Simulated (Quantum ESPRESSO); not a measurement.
**TiC (Fm-3m): phonons by linear response**

The structure is cubic, space group Fm-3m (No. 225). The conventional cell has a = 4.333 Å, b = 4.333 Å, c = 4.333 Å, α = 90.00°, β = 90.00°, γ = 90.00°. Ti has 6 C at 2.17 Å nearest. C has 6 Ti at 2.17 Å nearest. Farther neighbours are not listed.

```
method                                                             : DFT PBE, scalar-relativistic, plane waves, GBRV ultrasoft pseudopotentials
program                                                            : Quantum ESPRESSO 7.5
settings of one run                                                : cutoff 45 Ry, 15×15×15 k-mesh, Marzari-Vanderbilt occupations, smearing width 0.02 Ry, response threshold 1.00e-18, electron phonon on, 3×3×3 q-mesh
notes                                                              : The database entry behind the starting cell differs from later determinations by our own check (0.1 to 0.3 % short, probably kX units). These are harmonic frequencies at zero temperature: anharmonic shifts and linewidths and thermal expansion are left out. In a metal the frequencies hang on the k mesh and the smearing, most of all near Kohn anomalies.
space group after relaxation                                       : Fm-3m
volume per atom                                                    : 10.2 Å³
highest optical zone-centre mode (no LO-TO term)                   : 513.3 cm⁻¹
q mesh                                                             : 3×3×3
lowest mode on the q mesh (acoustic ones at the zone centre apart) : 223.4 cm⁻¹
zero-point energy per atom                                         : 81.7 meV
heat capacity at 300 K                                             : 17.3 J/(mol atoms K)
vibrational entropy at 300 K                                       : 12.8 J/(mol atoms K)
imaginary modes on the q mesh                                      : none
```

TiC (Fm-3m) is dynamically stable on the 3×3×3 mesh; its spectrum reaches 745 cm⁻¹. At the PBE level the optical modes of TiC (Fm-3m) at the zone centre lie at 513 cm⁻¹.

Measured cost of this study's runs, whether or not they are used above (PBE, TiC, 2 atoms), on shared hosts:

| program | run | k-mesh | cutoff | q-mesh | hardware | runs | wall time |
| --- | --- | --- | --- | --- | --- | --- | --- |
| Quantum ESPRESSO's pw.x | SCF | 8×8×8 | 45 Ry | – | 8 MPI ranks of Arm Neoverse N1 | 1 | 2.5 s |
| Quantum ESPRESSO's pw.x | cell relaxation | 14×14×14 | 54 Ry | – | 8 MPI ranks of Arm Neoverse N1 | 1 | 38 s |
| Quantum ESPRESSO's pw.x | SCF | 15×15×15 | 45 Ry | – | 8 MPI ranks of Arm Neoverse N1 | 3 | 8 to 14 s each |
| Quantum ESPRESSO's pw.x | SCF | 30×30×30 | 45 Ry | – | 8 MPI ranks of Arm Neoverse N1 | 1 | 32 s |
| Quantum ESPRESSO's ph.x | phonons by linear response | 15×15×15 | 45 Ry | 3×3×3 | 8 MPI ranks of Arm Neoverse N1 | 1 | 18 min |
| Quantum ESPRESSO's q2r.x | real-space force constants | 15×15×15 | 45 Ry | 3×3×3 | 1 thread of Arm Neoverse N1 | 1 | 0.54 s |
| Quantum ESPRESSO's matdyn.x | phonon dispersion | 15×15×15 | 45 Ry | 3×3×3 | 1 thread of Arm Neoverse N1 | 1 | 0.5 s |
| Quantum ESPRESSO's matdyn.x | phonon density of states, Eliashberg function | 15×15×15 | 45 Ry | 3×3×3 | 1 thread of Arm Neoverse N1 | 1 | 93 s |
| Quantum ESPRESSO's dynmat.x | zone-centre modes, IR and Raman | 15×15×15 | 45 Ry | – | 1 thread of Arm Neoverse N1 | 1 | 0.5 s |

Each time is that of one step. Some steps read the files of earlier runs, which need not all be listed here.

[Host names and launcher messages were left out of these logs when they were recorded.]

[Logs are printed without paths, hosts, clocks, repeated set-up lines and the standing remarks that a program may print on its own settings, such as how far it seeks lower states.]

[Hosts, paths, dates, database ids (printed as entryN), source tags and the programs' standing remarks are cut or masked in the printed files.]
